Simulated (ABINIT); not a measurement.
# AlP (P6_3mc): G0W0 with ABINIT, start to end, part 3 of 3

How does a plane-wave GW calculation on AlP (P6_3mc) run from the first input to the gap?

ABINIT 10.8.3; LDA and many-body steps on it, plane waves. Known limits of the many-body steps: not at the basis limit; coarse k mesh.

So far. Step 4 (Empty states on the mesh, 3×3×2 mesh, 91 bands): On this mesh the gap is 2.102 eV. The earlier step found 1.808 eV, so this mesh misses an edge. Step 5 (Screening, 3×3×2 mesh, 83 bands, screening to 106.1 eV): Local fields lower ε∞ by 13 %. On a Γ-centred mesh this coarse the value itself is usually too large, while a short band sum pulls it down.

## (6) Self-energy, 3×3×2 mesh, 83 bands, screening to 106.1 eV

The self-energy is evaluated for the states that the input lists, and the levels follow from it, in one-shot runs by the linearised quasiparticle equation.

This step: G0W0 on LDA, plane waves, norm-conserving pseudopotentials.

run.abi reads:

```
acell 3*1.0 Angstrom
rprim 
  3.863482788917 0.000000000021 0.000000000000
  -1.931741394477 3.345874242275 0.000000000000
  0.000000000000 0.000000000000 6.341443150000
ntypat 2
znucl 13 15
natom 4
typat 1 1 2 2
xred 
  0.333333333333 0.666666666667 0.000069000000
  0.666666666667 0.333333333333 0.500069000000
  0.333333333333 0.666666666667 0.374931000000
  0.666666666667 0.333333333333 0.874931000000
pp_dirpath "pseudos"
pseudos "Al.upf, P.upf"
ecut 18
ngkpt 3 3 2
nshiftk 1
shiftk 0 0 0
kptopt 1
chksymbreak 0
istwfk *1
occopt 1
irdwfk 1
optdriver 4
nband 83
gwcalctyp 0
ecutsigx 18
symsigma 1
nkptgw 2
kptgw 
  0.0000000000 0.0000000000 0.0000000000
  0.3333333333 0.3333333333 0.0000000000
bdgw 
  7 10
  6 11
ecuteps 3.9
irdscr 1
ppmodel 1
indata_prefix "in"
outdata_prefix "out"
tmpdata_prefix "tmp"
```

The run is started by

```console
> OMP_NUM_THREADS=1 mpirun -n 4 abinit run.abi > log
```

Numbers of over 12 decimals in the logs are rounded to 6 here.

The program printed:

```text
.Version 10.8.3 of ABINIT. v10.8.2 released Aug 2026.

 Symmetries : space group P6_3 m c (#186); Bravais hP (primitive hexag.)
[... echo of the input left out ...]
== DATASET  1 ==================================================================
-   mpi_nproc: 4, omp_nthreads: 1 (-1 if OMP is not activated)

--- !DatasetInfo
iteration_state: {dtset: 1, }
dimensions: {natom: 4, nkpt: 6, mband: 83, nsppol: 1, nspinor: 1, nspden: 1, mpw: 2040, }
cutoff_energies: {ecut:  18.0, pawecutdg:  -1.0, }
electrons: {nelect:   1.60000000E+01, charge:   0.00000000E+00, occopt:   1.00000000E+00, tsmear:   1.00000000E-02, }

 SIGMA: Calculation of the GW corrections

 Based on a program developped by R.W. Godby, V. Olevano, G. Onida, and L. Reining.
 Incorporated in ABINIT by V. Olevano, G.-M. Rignanese, and M. Torrent.
.Using double precision arithmetic ; gwpc =  8

[... cell and pseudopotentials left out ...]
--------------------------------------------------------------------------------

 ==== K-mesh for the wavefunctions ====
 Number of points in the irreducible wedge :     6
[... list of points left out ...]
 Together with 12 symmetry operations and time-reversal symmetry
 yields    18 points in the full Brillouin Zone.

 ==== Q-mesh for screening function ====
 Number of points in the irreducible wedge :     6
[... list of points left out ...]
 Together with 12 symmetry operations and time-reversal symmetry
 yields    18 points in the full Brillouin Zone.

 vcoul_init : cutoff-mode = AUXILIARY_FUNCTION
 q-points for optical limit:   1
     1)      0.000010    0.000020    0.000030
 setmesh: FFT mesh size selected  =    27x   27x   48
          total number of points  =        34992

 Number of electrons calculated from density =   16.0000; Expected =   16.0000
 average of density, n =  0.028923
 r_s =    2.0209
 omega_plasma =   16.4051 [eV]

 === KS Band Gaps ===
  >>>> For spin  1
   Minimum direct gap =   2.2566 [eV], located at k-point      :   0.0000  0.0000  0.0000
   Fundamental gap    =   2.1020 [eV], Top of valence bands at :   0.0000  0.0000  0.0000
                                       Bottom of conduction at :   0.3333  0.3333  0.0000
 SIGMA fundamental parameters:
 PLASMON POLE MODEL  1
 number of plane-waves for SigmaX                 1985
 number of plane-waves for SigmaC and W            197
 number of plane-waves for wavefunctions          1985
 number of bands                                    83
 number of independent spin polarizations            1
 number of spinorial components                      1
 number of k-points in IBZ                           6
 number of q-points in IBZ                           6
 number of symmetry operations                      12
 number of k-points in BZ                           18
 number of q-points in BZ                           18
 number of frequencies for dSigma/dE                 9
 frequency step for dSigma/dE [eV]                0.25
 number of omega for Sigma on real axis              0
 max omega for Sigma on real axis  [eV]           0.00
 zcut for avoiding poles [eV]                     0.10

 EPSILON^-1 parameters (SCR file):
 dimension of the eps^-1 matrix on file            197
 dimension of the eps^-1 matrix used               197
 number of plane-waves for wavefunctions          1985
 number of bands                                    83
 number of q-points in IBZ                           6
 number of frequencies                               2
 number of real frequencies                          1
 number of imag frequencies                          1

 matrix elements of self-energy operator (all in [eV])

 Perturbative Calculation

--- !SelfEnergy_ee
iteration_state: {dtset: 1, }
kpoint     : [   0.000,    0.000,    0.000, ]
spin       : 1
KS_gap     :    2.257
QP_gap     :    3.169
Delta_QP_KS:    0.912
data: !SigmaeeData |
     Band     E0 <VxcDFT>   SigX SigC(E0)      Z dSigC/dE  Sig(E)    E-E0       E
        7   4.125 -11.863 -14.118   1.788   0.768  -0.301 -12.222  -0.359   3.766
        8   4.125 -11.863 -14.118   1.788   0.768  -0.301 -12.222  -0.359   3.766
        9   6.382  -9.607  -5.102  -3.801   0.786  -0.273  -9.054   0.553   6.935
       10   7.173 -10.176  -5.506  -3.977   0.782  -0.279  -9.634   0.542   7.715

--- !SelfEnergy_ee
iteration_state: {dtset: 1, }
kpoint     : [   0.333,    0.333,    0.000, ]
spin       : 1
KS_gap     :    4.560
QP_gap     :    5.424
Delta_QP_KS:    0.864
data: !SigmaeeData |
     Band     E0 <VxcDFT>   SigX SigC(E0)      Z dSigC/dE  Sig(E)    E-E0       E
        6   1.501 -10.566 -13.352   2.259   0.758  -0.319 -10.965  -0.400   1.101
        7   1.501 -10.566 -13.352   2.259   0.758  -0.319 -10.965  -0.400   1.101
        8   1.667 -10.640 -13.428   2.214   0.759  -0.318 -11.075  -0.436   1.232
        9   6.227  -8.291  -4.201  -3.553   0.798  -0.254  -7.862   0.429   6.656
       10  10.133 -10.702  -5.455  -4.445   0.765  -0.307 -10.088   0.613  10.747
       11  10.133 -10.702  -5.455  -4.445   0.765  -0.307 -10.088   0.613  10.747

== END DATASET(S) ==============================================================
================================================================================

 -outvars: echo values of variables after computation  --------
           etotal      0.0000000000E+00
            nband          83
             nkpt           6
          spgroup         186
 [... the other variables as echoed above ...]

 Calculation completed.
```

Run time: 4.2 s. Hardware: 4 MPI ranks of Arm Neoverse V2, shared host; peak memory 0.41 GiB; 17 s of CPU time.

Numbers from this step:

- G0W0 gap on the points computed: 2.890 eV
- starting gap on the mesh: 2.102 eV
- k of the valence top: 0, 0, 0
- k of the conduction bottom: 0.3333, 0.3333, 0
- Z at the valence top: 0.768
- Z at the conduction bottom: 0.798
- least direct G0W0 gap on the computed points: 3.169 eV

The gap on the mesh goes from 2.10 eV to 2.89 eV, a correction of +0.79 eV. The start differs from the 1.81 eV found before because the two sample other k points.

Limits: finite bands, cutoff and mesh; coarse k mesh. v1 is the top filled band, c1 the lowest empty one. The levels before and after the correction (eV, zero at the valence-band top of each column):

|  | conduction bottom | valence top |
| --- | --- | --- |
| Kohn-Sham | 2.10 | 0.00 |
| G0W0 | 2.89 | 0.00 |

|  | level | energy (eV) |
| --- | --- | --- |
| Kohn-Sham | Γ v2-v1 | 0.000 |
| Kohn-Sham | Γ c1 | 2.257 |
| Kohn-Sham | Γ c2 | 3.048 |
| Kohn-Sham | (0.333 0.333 0) v3-v2 | -2.624 |
| Kohn-Sham | (0.333 0.333 0) v1 | -2.458 |
| Kohn-Sham | (0.333 0.333 0) c1 | 2.102 |
| Kohn-Sham | (0.333 0.333 0) c2-c3 | 6.008 |
| G0W0 | Γ v2-v1 | 0.000 |
| G0W0 | Γ c1 | 3.169 |
| G0W0 | Γ c2 | 3.949 |
| G0W0 | (0.333 0.333 0) v3-v2 | -2.665 |
| G0W0 | (0.333 0.333 0) v1 | -2.534 |
| G0W0 | (0.333 0.333 0) c1 | 2.890 |
| G0W0 | (0.333 0.333 0) c2-c3 | 6.981 |

## (7) Where the time went

Times are wall times on 4 MPI ranks of Arm Neoverse V2, shared host, good to a factor of about two.

```
                          step   time  share  memory (GiB)
                  ground state    6 s   17 %          0.26
bands along the symmetry lines  9.1 s   25 %          0.27
      empty states on the mesh   12 s   34 %           1.1
                     screening  4.5 s   12 %          0.39
                   self-energy  4.2 s   12 %          0.41
```

## (8) Results

| Item | Value |
| --- | --- |
| LDA gap | 1.81 eV, indirect |
| G0W0 gap on the mesh | 2.89 eV |
| G0W0 gap over the zone (rigid shift) | 2.60 eV |
| GW settings | 3×3×2 mesh, 83 bands, screening to 106.1 eV, Godby-Needs plasmon pole |
| known limits | not at the basis limit; coarse k mesh |

**Reading.** G0W0 moves the gap on the mesh from 2.10 eV to 2.89 eV (+0.79 eV), with Z of 0.77 and 0.80 at the edges. The mesh misses the band edges by 0.29 eV in all; a rigid shift gives 2.60 eV for the zone. Local fields lower the RPA ε∞ on this mesh from 13.58 to 11.87; a Γ-centred mesh this coarse tends to raise both, most where the direct gap is narrow, while a short band sum lowers them. Only 2 of the mesh's irreducible points were corrected, so a valley elsewhere could overtake. Bands and cutoff are finite, so the gap is not at the basis limit. The miss can reach some tenths of an eV and take either sign; the mesh is an error of its own. In the G0W0 run levels were corrected at 2 k points alone, so a gap called «on the mesh» is the least over those, and an edge elsewhere would be missed. A denser mesh or path gives a starting gap of 1.81 eV: the GW mesh misses a band edge, so its gaps are not the fundamental one. The 3×3×2 mesh is coarse for this cell, which bears on the long-range parts of exchange and screening.

[Paths, hosts, dates, memory and timing lines, banners, echoed tables and standing remarks are left out of the program output.]

[Logs are printed without paths, hosts, clocks, repeated set-up lines and the standing remarks that a program may print on its own settings, such as how far it seeks lower states.]

[Runs of the session that timed out or met a known fault of the program may be left out.]

[Hosts, paths, dates, database ids (printed as entryN), source tags and the programs' standing remarks are cut or masked in the printed files.]

[G0W0 gaps are taken among the corrected bands and points alone; a level outside them can change the order at an edge.]

[Where the unnamed code stands beside ABINIT at settings called matched, ABINIT's density can come from a denser mesh and the files from another edition; pairs whose starting gaps differed by over 0.03 eV were left out, so agreement reads better than it is.]
